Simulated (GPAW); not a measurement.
# Near-edge structure at the Si K edge of SiC (Moissanite 3C, F-43m)

Aim: the dependence of the Si K near-edge features of SiC (Moissanite 3C, F-43m) on volume.

Main program and level: GPAW 26.7.0; X-ray absorption from dipole matrix elements to empty bands, plane-wave PAW PBE.

## Step 1: Set-up

The structure is cubic, space group F-43m (No. 216). The conventional cell has a = 4.358 Å, b = 4.358 Å, c = 4.358 Å, α = 90.00°, β = 90.00°, γ = 90.00°. Nearest to Si lie 4 C at 1.89 Å. C has 4 Si at 1.89 Å nearest. Farther neighbours are not listed.

## Step 2: The field without a hole

A plain self-consistent run shows whether there is a gap, which decides the set-up of the core-hole run.

scf.py

```python
import numpy as np
from ase import Atoms
from ase.parallel import parprint, paropen
from gpaw import GPAW, PW, FermiDirac, Mixer, MixerDif, setup_paths
from gpaw.test import gen
setup_paths.insert(0, '.')
gen('Si', name='nch1s', xcname='PBE', corehole=(1, 0, 0), write_xml=True)
from gpaw.mpi import world
world.barrier()

atoms = Atoms('SiC',
    cell=[[0, 2.179, 2.179],
     [2.179, 0, 2.179],
     [2.179, 2.179, 0]],
    scaled_positions=[[0, 0, 0],
     [0.75, 0.75, 0.75]],
    pbc=True)
atoms.calc = calc = GPAW(legacy_gpaw=True, mode=PW(430, force_complex_dtype=True), xc='PBE', setups={0: 'nch1s'},
    kpts={'size': (10, 10, 10), 'gamma': True}, occupations=FermiDirac(0.05),
    charge=0, mixer=Mixer(0.1, 5, 50), maxiter=150,
    convergence={'density': 0.0001, 'eigenstates': 1e-6}, txt='scf.txt')
energy = atoms.get_potential_energy() + calc.get_reference_energy()
ef = calc.get_fermi_level()
out = dict(energy=energy, fermi=ef, forces=atoms.get_forces().tolist())
parprint(f'all-electron energy {energy:.4f} eV, Fermi level {ef:.4f} eV')
ev = np.array([[calc.get_eigenvalues(k, s) for k in range(len(calc.get_ibz_k_points()))] for s in range(calc.get_number_of_spins())])
out['homo'], out['lumo'], out['counts'] = ev[ev < ef].max(), ev[ev > ef].min(), sorted(set((ev < ef).sum((0, 2)).tolist()))
out['filled'] = (ev[:, 0] < ef).sum(1).tolist()
import json
with paropen('out.json', 'w') as f:
    json.dump(out, f)
```

Launch:

```sh
OMP_NUM_THREADS=1 mpirun -n 4 gpaw python scf.py
```

Numbers of over 12 decimals in the logs are rounded to 6 here.

Output:

```text
Input parameters:
  convergence: {density: 0.0001,
                eigenstates: 1e-06}
  kpts: {gamma: True,
         size: (10, 10, 10)}
  maxiter: 150
  mixer: {backend: pulay,
          beta: 0.1,
          method: separate,
          nmaxold: 5,
          weight: 50}
  mode: {ecut: 430.0,
         force_complex_dtype: True,
         name: pw}
  occupations: {fixmagmom: False,
                name: fermi-dirac,
                width: 0.05}
  setups: {0: nch1s}
  xc: PBE

Initialize ...

[... PAW data sets ...]

Reference energy: -8913.972609  # eV

Spin-paired calculation

[... convergence settings ...]
Symmetries present (total): 24
  [... symmetry matrices ...]

1000 k-points: 10 x 10 x 10 Monkhorst-Pack grid + [1/20,1/20,1/20]
47 k-points in the irreducible part of the Brillouin zone
       k-points in crystal coordinates                weights
   0:     0.00000000    0.00000000    0.00000000          1/1000
   1:     0.10000000    0.10000000    0.00000000          6/1000
   2:     0.10000000    0.10000000    0.10000000          8/1000
   3:     0.20000000    0.10000000    0.10000000         12/1000
   4:     0.20000000    0.20000000    0.00000000          6/1000
   5:     0.20000000    0.20000000    0.10000000         24/1000
   6:     0.20000000    0.20000000    0.20000000          8/1000
   7:     0.30000000    0.20000000    0.10000000         24/1000
   8:     0.30000000    0.20000000    0.20000000         24/1000
   9:     0.30000000    0.30000000    0.00000000          6/1000
          ...
  46:     0.50000000    0.50000000    0.50000000          4/1000

Wave functions: Plane wave expansion
  Cutoff energy: 430.000 eV
  Number of coefficients (min, max): 409, 444
  Pulay-stress correction: 0.000000 eV/Ang^3 (de/decut=0.000000)
  Using FFTW library
  Wavefunction extrapolation:
    Improved wavefunction reuse through dual PAW basis

Occupation numbers: Fermi-Dirac:
  width: 0.0500  # eV

Eigensolver
   Davidson(niter=2)

Densities:
  Coarse grid: 15*15*15 grid
  Fine grid: 30*30*30 grid
  Total Charge: 0.000000

Density mixing:
  Method: separate
  Backend: pulay
  Linear mixing parameter: 0.1
  old densities: 5
  Width of damping distribution: 1.1
  Damping of long wavelength oscillations: 50

[... Hamiltonian set-up ...]
Number of atoms: 2
Number of atomic orbitals: 8
Number of bands in calculation: 8
Number of valence electrons: 8
Bands to converge: occupied

... initialized

Initializing position-dependent things.

Density initialized from atomic densities
Creating initial wave functions:
  8 bands from LCAO basis set

                 C

       Si

Atomic positions and initial magnetic moments

Positions:
   0 Si     0.000000    0.000000    0.000000    ( 0.0000,  0.0000,  0.0000)
   1 C      3.268500    3.268500    3.268500    ( 0.0000,  0.0000,  0.0000)

Unit cell:
           periodic     x           y           z      points  spacing
  1. axis:    yes    0.000000    2.179000    2.179000    15     0.1677
  2. axis:    yes    2.179000    0.000000    2.179000    15     0.1677
  3. axis:    yes    2.179000    2.179000    0.000000    15     0.1677

  Lengths:   3.081571   3.081571   3.081571
  Angles:   60.000000  60.000000  60.000000

Effective grid spacing dv^(1/3) = 0.1830

iter:   1   -16.530173
iter:   2   -15.834066   -1.82  -0.57
iter:   3   -14.917995   -1.07  -0.66
iter:   4   -14.942424   -2.12  -1.14
iter:   5   -14.937158   -2.09  -1.44
iter:   6   -14.930463   -3.43  -1.71
iter:   7   -14.929991   -4.34  -2.25
iter:   8   -14.929980c  -5.14  -2.99
iter:   9   -14.929970c  -6.32c -3.17
iter:  10   -14.929969c  -6.46c -3.39
iter:  11   -14.929969c  -8.18c -4.07c

Converged after 11 iterations.

Dipole moment: (1.320900, 1.320900, 1.320900) |e|*Ang

Energy contributions relative to reference atoms: (reference = -8913.972609)

Kinetic:        +15.867481
Potential:      -13.278972
External:        +0.000000
XC:             -17.491394
Entropy (-ST):   -0.000000
Local:           -0.027084
SIC:             +0.000000
--------------------------
Free energy:    -14.929969
Extrapolated:   -14.929969

Showing only first 2 kpts
 Kpt  Band  Eigenvalues  Occupancy
  0     2      8.25544    2.00000
  0     3      8.25551    2.00000
  0     4     14.50163    0.00000
  0     5     15.55238    0.00000

  1     2      7.78066    2.00000
  1     3      7.78070    2.00000
  1     4     14.73474    0.00000
  1     5     15.29637    0.00000

Fermi level: 8.94644

Gap: 1.343 eV
Transition (v -> c):
  (s=0, k=0, n=3, [0.00, 0.00, 0.00]) -> (s=0, k=41, n=4, [0.50, 0.50, 0.00])
Direct/indirect transitions are different
Direct gap: 4.542 eV
Transition at: (s=0, k=41, n=3, [0.50, 0.50, 0.00])

Forces in eV/Ang:
  0 Si    0.00000   -0.00000    0.00000
  1 C    -0.00000    0.00000   -0.00000
Scalar-relativistic atomic PBE calculation for Si (Silicon, Z=14)
Core hole in 1s state (1s occupation: 2.0)
450 radial gridpoints.
|------------------------------------------------|
|------------------------------------------------|
[... the atom generator's iteration count ...]

Energy contributions:
-------------------------
Kinetic:     +290.505138
XC:           -20.648327
Potential:   -559.674629
-------------------------
Total:       -289.817817

state      eigenvalue         ekin         rmax
-----------------------------------------------
1s^2.0 :   -65.623113    92.786473        0.073
2s^2.0 :    -5.126087    13.134468        0.455
2p^6.0 :    -3.511732    12.248328        0.388
3s^2.0 :    -0.397334     1.579131        1.789
3p^2.0 :    -0.149969     1.007513        2.155
-----------------------------------------------
(units: Bohr and Hartree)

Generating PAW setup
Kinetic energy of the core from tauc = 285.948705
Cutoffs:
rc(s)=2.000
rc(p)=2.000
rc(d)=2.000
rc(vbar)=1.800
rc(comp)=2.000
rc(nct)=2.000

Kinetic energy of the core states: 285.331851
Charge: 0.0
Core electrons: 10.0
Valence electrons: 4.0
Pseudo-core charge: 0.181389
Shape function alpha=2.500
Pseudo-electron charge 4.411452
state    eigenvalue         norm
--------------------------------
3s(2) :    -0.397334     1.109262
*s    :     0.602666
3p(2) :    -0.149969     1.005769
*p    :     0.850031
*d    :     0.000000
--------------------------------

Diagonalizing with gridspacing h=0.050

state   all-electron     PAW
-------------------------------
3s:      -0.397334    -0.397486
3p:      -0.149969    -0.150100
*d:                    0.031888
*f:                    0.068154
-------------------------------
all-electron energy -8928.9026 eV, Fermi level 8.9464 eV
```

It took 3.6 s on 4 MPI ranks of Arm Neoverse V1, shared host; peak memory 0.15 GiB; 14 s of CPU time.

The mesh shows a gap of 1.34 eV, so the hole is first treated in a charged cell, without the excited electron.

## Step 3: Reference energy of the supercell

The photon energy needs a difference of total energies, so the cell and mesh of the coming hole run are first run without a hole.

scf.py, as its differences from that of step 2:

```diff
@@ -10,11 +10,25 @@
 
-atoms = Atoms('SiC',
-    cell=[[0, 2.179, 2.179],
-     [2.179, 0, 2.179],
-     [2.179, 2.179, 0]],
+atoms = Atoms('Si8C8',
+    cell=[[0, 4.358, 4.358],
+     [4.358, 0, 4.358],
+     [4.358, 4.358, 0]],
     scaled_positions=[[0, 0, 0],
-     [0.75, 0.75, 0.75]],
+     [0, 0, 0.5],
+     [0, 0.5, 0],
+     [0.5, 0, 0],
+     [0, 0.5, 0.5],
+     [0.5, 0, 0.5],
+     [0.5, 0.5, 0],
+     [0.5, 0.5, 0.5],
+     [0.375, 0.375, 0.375],
+     [0.375, 0.375, 0.875],
+     [0.375, 0.875, 0.375],
+     [0.875, 0.375, 0.375],
+     [0.375, 0.875, 0.875],
+     [0.875, 0.375, 0.875],
+     [0.875, 0.875, 0.375],
+     [0.875, 0.875, 0.875]],
     pbc=True)
 atoms.calc = calc = GPAW(legacy_gpaw=True, mode=PW(430, force_complex_dtype=True), xc='PBE', setups={0: 'nch1s'},
-    kpts={'size': (10, 10, 10), 'gamma': True}, occupations=FermiDirac(0.05),
+    kpts={'size': (4, 4, 4), 'gamma': True}, occupations=FermiDirac(0.02),
     charge=0, mixer=Mixer(0.1, 5, 50), maxiter=150,
```

Output:

```text
Input parameters:
  convergence: {density: 0.0001,
                eigenstates: 1e-06}
  kpts: {gamma: True,
         size: (4, 4, 4)}
  maxiter: 150
  mixer: {backend: pulay,
          beta: 0.1,
          method: separate,
          nmaxold: 5,
          weight: 50}
  mode: {ecut: 430.0,
         force_complex_dtype: True,
         name: pw}
  occupations: {fixmagmom: False,
                name: fermi-dirac,
[...]
--------------------------------
3s(2) :    -0.397334     1.109262
*s    :     0.602666
3p(2) :    -0.149969     1.005769
*p    :     0.850031
*d    :     0.000000
--------------------------------

Diagonalizing with gridspacing h=0.050

state   all-electron     PAW
-------------------------------
3s:      -0.397334    -0.397486
3p:      -0.149969    -0.150100
*d:                    0.031888
*f:                    0.068154
-------------------------------
all-electron energy -71431.2112 eV, Fermi level 8.9055 eV
[key lines of the parts left out:]
Converged after 13 iterations.
Dipole moment: (10.563289, 10.563289, 10.563289) |e|*Ang
Free energy:   -119.431987
Fermi level: 8.90549
```

Wall time 13 s (4 MPI ranks); peak memory 0.25 GiB.

Reference energy: -71431.211 eV with the cores included.

(Part 1 of 3 ends here.)

[Banner, clock and machine lines of the logs are left out without a mark of their own.]

[Logs are printed without paths, hosts, clocks, repeated set-up lines and the standing remarks that a program may print on its own settings, such as how far it seeks lower states.]

[Hosts, paths, dates, database ids (printed as entryN), source tags and the programs' standing remarks are cut or masked in the printed files.]

[Lists of maxima count a maximum above −3 eV only where it reaches 4 % of the highest in the window and stands out from its surroundings by 2 % of it (1.5 % where it reaches 55 %); shoulders and weaker maxima are passed over, and of the rest the first, up to two pre-edge ones and the few strongest are named.]
